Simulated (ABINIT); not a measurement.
## Mg2Si (Fm-3m): G0W0 with ABINIT, start to end

Aim: the G0W0 gap of Mg2Si (Fm-3m) on LDA, step by step.

Program: ABINIT 10.8.3. Level of theory: LDA and many-body steps on it, plane waves. Results are calculated unless marked as measured.

### Step 1. The starting structure

The structure is cubic, space group Fm-3m (No. 225). Conventional cell: a = 6.350 Å, b = 6.350 Å, c = 6.350 Å, α = 90.00°, β = 90.00°, γ = 90.00°. Mg has 4 Si at 2.75 Å nearest. Nearest to Si lie 8 Mg at 2.75 Å. Farther neighbours are not listed.

As a file:

```cif
data_structure
_symmetry_space_group_name_H-M 'Fm-3m'
_symmetry_Int_Tables_number 225
_cell_length_a 6.3500
_cell_length_b 6.3500
_cell_length_c 6.3500
_cell_angle_alpha 90.000
_cell_angle_beta 90.000
_cell_angle_gamma 90.000
_cell_volume 256.05
loop_
_atom_site_label
_atom_site_type_symbol
_atom_site_symmetry_multiplicity
_atom_site_Wyckoff_symbol
_atom_site_fract_x
_atom_site_fract_y
_atom_site_fract_z
_atom_site_occupancy
Mg1 Mg 8 c 0.25000 0.75000 0.75000 1
Si1 Si 4 a 0.00000 0.00000 0.00000 1
```

The cell and positions come from the Crystallography Open Database and are kept as given unless a step says otherwise.

### Step 2. Ground state

This step: ABINIT 10.8.3; DFT, LDA, plane waves, norm-conserving pseudopotentials.

The ground-state density comes first.

File run.abi:

```
acell 3*1.0 Angstrom
rprim 
  -0.000000000000 3.175000000000 3.175000000000
  3.175000000000 -0.000000000000 3.175000000000
  3.175000000000 3.175000000000 -0.000000000000
ntypat 2
znucl 12 14
natom 3
typat 1 1 2
xred 
  0.250000000000 0.250000000000 0.250000000000
  0.750000000000 0.750000000000 0.750000000000
  0.000000000000 0.000000000000 0.000000000000
pp_dirpath "pseudos"
pseudos "Mg.upf, Si.upf"
ecut 38
ngkpt 6 6 6
nshiftk 1
shiftk 0 0 0
kptopt 1
chksymbreak 0
nband 17
occopt 1
tolvrs 1e-10
nstep 60
prtwf 0
indata_prefix "in"
outdata_prefix "out"
tmpdata_prefix "tmp"
```

Command:

```bash
$ OMP_NUM_THREADS=1 mpirun -n 4 abinit run.abi > log
```

Numbers of over 12 decimals in the logs are rounded to 6 here.

The log of the run:

```text
.Version 10.8.3 of ABINIT. v10.8.2 released Aug 2026.

 Symmetries : space group Fm -3 m (#225); Bravais cF (face-center cubic)
================================================================================
 Values of the parameters that define the memory need of the present run
     intxc =       0    ionmov =       0      iscf =       7    lmnmax =       6
     lnmax =       6     mgfft =      48  mpssoang =       3    mqgrid =    3001
     natom =       3  nloc_mem =       1    nspden =       1   nspinor =       1
    nsppol =       1      nsym =      48    n1xccc =    2501    ntypat =       2
    occopt =       1   xclevel =       1
-    mband =          17        mffmem =           1         mkmem =           4
       mpw =        4852          nfft =      110592          nkpt =          16
================================================================================
  Rough estimation (10% accuracy) of disk space for files :
================================================================================

--------------------------------------------------------------------------------
------------- Echo of variables that govern the present computation ------------
--------------------------------------------------------------------------------
 -outvars: echo values of preprocessed input variables --------
            acell      1.8897261259E+00  1.8897261259E+00  1.8897261259E+00 Bohr

      chksymbreak           0
             ecut      3.80000000E+01 Hartree
-          fftalg         312

              ixc       -1012
              kpt      0.00000000E+00  0.00000000E+00  0.00000000E+00
                       1.66666667E-01  0.00000000E+00  0.00000000E+00
                       3.33333333E-01  0.00000000E+00  0.00000000E+00
                       5.00000000E-01  0.00000000E+00  0.00000000E+00
                       1.66666667E-01  1.66666667E-01  0.00000000E+00
                       3.33333333E-01  1.66666667E-01  0.00000000E+00
                       5.00000000E-01  1.66666667E-01  0.00000000E+00
                      -3.33333333E-01  1.66666667E-01  0.00000000E+00
                      -1.66666667E-01  1.66666667E-01  0.00000000E+00
   [... 5 further rows ...]
                      -3.33333333E-01  3.33333333E-01  1.66666667E-01
                      -3.33333333E-01  5.00000000E-01  1.66666667E-01
         kptrlatt        6    0    0      0    6    0      0    0    6
          kptrlen      5.09106738E+01
P           mkmem           4
            natom           3
            nband          17
            ngfft          48      48      48
             nkpt          16
            nstep          60
             nsym          48
           ntypat           2
              occ      2.000000  2.000000  2.000000  2.000000  2.000000  2.000000
                       2.000000  2.000000  2.000000  2.000000  2.000000  2.000000
                       0.000000  0.000000  0.000000  0.000000  0.000000
            prtwf           0
            rprim     -0.0000000000E+00  3.1750000000E+00  3.1750000000E+00
[...]
spgroup         225

           tolvrs      1.00000000E-10

             xred      2.5000000000E-01  2.5000000000E-01  2.5000000000E-01
[...]
znucl       12.00000   14.00000

================================================================================

 chkinp: Checking input parameters for consistency.

================================================================================
== DATASET  1 ==================================================================
-   mpi_nproc: 4, omp_nthreads: 1 (-1 if OMP is not activated)

--- !DatasetInfo
iteration_state: {dtset: 1, }
dimensions: {natom: 3, nkpt: 16, mband: 17, nsppol: 1, nspinor: 1, nspden: 1, mpw: 4852, }
cutoff_energies: {ecut:  38.0, pawecutdg:  -1.0, }
electrons: {nelect:   2.40000000E+01, charge:   0.00000000E+00, occopt:   1.00000000E+00, tsmear:   1.00000000E-02, }

 Real(R)+Recip(G) space primitive vectors, cartesian coordinates (Bohr,Bohr^-1):
 R(1)=  0.0000000  5.9998804  5.9998804  G(1)= -0.0833350  0.0833350  0.0833350
 R(2)=  5.9998804  0.0000000  5.9998804  G(2)=  0.0833350 -0.0833350  0.0833350
 R(3)=  5.9998804  5.9998804  0.0000000  G(3)=  0.0833350  0.0833350 -0.0833350
 Unit cell volume ucvol=  4.3197418E+02 bohr^3
 Angles (23,13,12)=  6.00000000E+01  6.00000000E+01  6.00000000E+01 degrees

 getcut: wavevector=  0.0000  0.0000  0.0000  ngfft=  48  48  48
         ecut(hartree)=     38.000   => boxcut(ratio)=   2.03858

--- Pseudopotential description ------------------------------------------------
- Mg Generated using ONCVPSP code by D. R. Hamann
- 12.00000  10.00000  180309                  znucl, zion, pspdat
12 -1012 1 -1 1510                            pspcod,pspxc,lmax,lloc,mmax
     nproj     2     2     0
  pspatm : epsatm=    9.23542517
         --- l  ekb(1:nproj) -->
[...]
pspatm: atomic psp has been read  and splines computed

- Si Generated using ONCVPSP code by D. R. Hamann
- 14.00000   4.00000  180309                  znucl, zion, pspdat
12 -1012 2 -1 1510                            pspcod,pspxc,lmax,lloc,mmax
     nproj     2     2     2
  pspatm : epsatm=    6.67003958
         --- l  ekb(1:nproj) -->
[...]
pspatm: atomic psp has been read  and splines computed

   6.03381358E+02                                ecore*ucvol(ha*bohr**3)
--------------------------------------------------------------------------------

_setup2: Arith. and geom. avg. npw (full set) are    4834.755    4834.745

================================================================================

--- !BeginCycle
iteration_state: {dtset: 1, }
solver: {iscf: 7, nstep: 60, nline: 4, wfoptalg: 0, }
tolerances: {tolvrs: 1.00E-10, }

     iter   Etot(hartree)      deltaE(h)  residm     vres2
 ETOT  1  -122.74967293536    -1.227E+02 2.287E-01 2.368E+02
 ETOT  2  -122.83832511976    -8.865E-02 7.790E-03 2.607E+00
 ETOT  3  -122.83866906125    -3.439E-04 1.057E-03 7.985E-02
 ETOT  4  -122.83867795512    -8.894E-06 1.941E-04 1.214E-02
 ETOT  5  -122.83867930859    -1.353E-06 1.080E-04 8.765E-04
 ETOT  6  -122.83867938407    -7.548E-08 4.510E-05 1.527E-05
 ETOT  7  -122.83867938695    -2.882E-09 3.444E-05 2.852E-07
 ETOT  8  -122.83867938704    -8.606E-11 3.728E-05 1.236E-09
 ETOT  9  -122.83867938704    -7.532E-13 2.664E-05 1.435E-11

 At SCF step    9       vres2   =  1.44E-11 < tolvrs=  1.00E-10 =>converged.

 Cartesian components of stress tensor (hartree/bohr^3)
  sigma(1 1)=  9.82058093E-05  sigma(3 2)=  0.00000000E+00
  sigma(2 2)=  9.82058093E-05  sigma(3 1)=  0.00000000E+00
  sigma(3 3)=  9.82058093E-05  sigma(2 1)=  0.00000000E+00

--- !ResultsGS
iteration_state: {dtset: 1, }
comment   : Summary of ground state results
lattice_vectors:
- [ -0.0000000,   5.9998804,   5.9998804, ]
- [  5.9998804,  -0.0000000,   5.9998804, ]
- [  5.9998804,   5.9998804,  -0.0000000, ]
lattice_lengths: [   8.48511,    8.48511,    8.48511, ]
lattice_angles: [ 60.000,  60.000,  60.000, ] # degrees, (23, 13, 12)
lattice_volume:   4.3197418E+02
convergence: {deltae: -7.532E-13, res2:  1.435E-11, residm:  2.664E-05, diffor: null, }
etotal    :  -1.22838679E+02
entropy   :   0.00000000E+00
fermie    :   1.51242245E-01
cartesian_stress_tensor: # hartree/bohr^3
- [  9.82058093E-05,   0.00000000E+00,   0.00000000E+00, ]
- [  0.00000000E+00,   9.82058093E-05,   0.00000000E+00, ]
- [  0.00000000E+00,   0.00000000E+00,   9.82058093E-05, ]
pressure_GPa:  -2.8893E+00
xred      :
- [  2.5000E-01,   2.5000E-01,   2.5000E-01, Mg]
- [  7.5000E-01,   7.5000E-01,   7.5000E-01, Mg]
- [  0.0000E+00,   0.0000E+00,   0.0000E+00, Si]
cartesian_forces: # hartree/bohr
- [ -0.00000000E+00,  -0.00000000E+00,  -0.00000000E+00, ]
- [ -0.00000000E+00,  -0.00000000E+00,  -0.00000000E+00, ]
- [ -0.00000000E+00,  -0.00000000E+00,  -0.00000000E+00, ]
force_length_stats: {min:   0.00000000E+00, max:   0.00000000E+00, mean:   0.00000000E+00, }

 Integrated electronic density in atomic spheres:
 ------------------------------------------------
 Atom  Sphere_radius  Integrated_density
[...]
2        2.00000          8.30976711
    3        2.00000          1.75481209
================================================================================

 ----iterations are completed or convergence reached----

 Mean square residual over all n,k,spin=   13.321E-08; max=  26.641E-06
 reduced coordinates (array xred) for    3 atoms
       0.250000000000      0.250000000000      0.250000000000
       0.750000000000      0.750000000000      0.750000000000
       0.000000000000      0.000000000000      0.000000000000
 rms dE/dt=  0.0000E+00; max dE/dt=  0.0000E+00; dE/dt below (all hartree)
    1       0.000000000000      0.000000000000      0.000000000000
    2       0.000000000000      0.000000000000      0.000000000000
    3       0.000000000000      0.000000000000      0.000000000000

 cartesian coordinates (angstrom) at end:
    1      1.587500     1.587500     1.587500
    2      4.762500     4.762500     4.762500
    3      0.000000     0.000000     0.000000

 cartesian forces (hartree/bohr) at end:
    1     -0.000000    -0.000000    -0.000000
    2     -0.000000    -0.000000    -0.000000
    3     -0.000000    -0.000000    -0.000000
 frms,max,avg= 0.0000000E+00 0.0000000E+00   0.000E+00  0.000E+00  0.000E+00 h/b

 cartesian forces (eV/Angstrom) at end:
    1     -0.000000    -0.000000    -0.000000
    2     -0.000000    -0.000000    -0.000000
    3     -0.000000    -0.000000    -0.000000
 frms,max,avg= 0.0000000E+00 0.0000000E+00   0.000E+00  0.000E+00  0.000E+00 e/A
 length scales=  1.889726125908  1.889726125908  1.889726125908 bohr
              =  1.000000000000  1.000000000000  1.000000000000 angstroms
 prteigrs : about to open file out_EIG
 Fermi (or HOMO) energy (hartree) =   0.15124   Average Vxc (hartree)=  -0.33530
 Eigenvalues (hartree) for nkpt=  16  k points:
 kpt#   1, nband= 17, wtk=  0.00463, kpt=  0.0000  0.0000  0.0000 (reduced coord)
  -2.61725   -2.61713   -1.42045   -1.42045   -1.42045   -1.41991   -1.41991   -1.41991
  -0.18449    0.15124    0.15124    0.15124    0.21421    0.24327    0.24327    0.24327
   0.35997
 prteigrs : prtvol=0 or 1, do not print more k-points.

--- !EnergyTerms
iteration_state     : {dtset: 1, }
comment             : Components of total free energy in Hartree
kinetic             :  6.91342167961719E+01
hartree             :  4.60548493952143E+01
xc                  : -1.69258740825852E+01
Ewald energy        : -5.56922155105873E+01
psp_core            :  1.39679959885084E+00
local_psp           : -1.31123696833567E+02
non_local_psp       : -3.56827587505350E+01
total_energy        : -1.22838679387037E+02
total_energy_eV     : -3.34261075074689E+03
band_energy         : -2.73982894186019E+01

 Cartesian components of stress tensor (hartree/bohr^3)
  sigma(1 1)=  9.82058093E-05  sigma(3 2)=  0.00000000E+00
  sigma(2 2)=  9.82058093E-05  sigma(3 1)=  0.00000000E+00
  sigma(3 3)=  9.82058093E-05  sigma(2 1)=  0.00000000E+00

-Cartesian components of stress tensor (GPa)         [Pressure= -2.8893E+00 GPa]
- sigma(1 1)=  2.88931466E+00  sigma(3 2)=  0.00000000E+00
- sigma(2 2)=  2.88931466E+00  sigma(3 1)=  0.00000000E+00
- sigma(3 3)=  2.88931466E+00  sigma(2 1)=  0.00000000E+00

== END DATASET(S) ==============================================================
================================================================================

 -outvars: echo values of variables after computation  --------
           etotal     -1.2283867939E+02
            nband          17
             nkpt          16
          spgroup         225
 [... the other variables as echoed above ...]

 Calculation completed.
```

Wall time 11 s (4 MPI ranks of Arm Neoverse V1, shared host); peak memory 0.34 GiB; 44 s of CPU time.

This step gave:

| Property | Result |
| --- | --- |
| total energy | -3342.6108 eV |
| gap | 0.1581 eV |
| k of the valence top | 0, 0, 0 |
| k of the conduction bottom | 0.5, 0.5, 0 |
| least direct gap | 1.714 eV |
| pressure | -2.889 GPa |

The gap is indirect, with the least direct gap 1.56 eV higher.

The cutoff was set for levels, not for stress, so the pressure can be off by some GPa.

(Part 1 of 3 ends here.)

[Paths, hosts, dates, memory and timing lines, banners, echoed tables and standing remarks are left out of the program output.]

[Logs are printed without paths, hosts, clocks, repeated set-up lines and the standing remarks that a program may print on its own settings, such as how far it seeks lower states.]

[Runs of the session that timed out or met a known fault of the program may be left out.]

[Hosts, paths, dates, database ids (printed as entryN), source tags and the programs' standing remarks are cut or masked in the printed files.]

[G0W0 gaps are taken among the corrected bands and points alone; a level outside them can change the order at an edge.]

[Where the unnamed code stands beside ABINIT at settings called matched, ABINIT's density can come from a denser mesh and the files from another edition; pairs whose starting gaps differed by over 0.03 eV were left out, so agreement reads better than it is.]
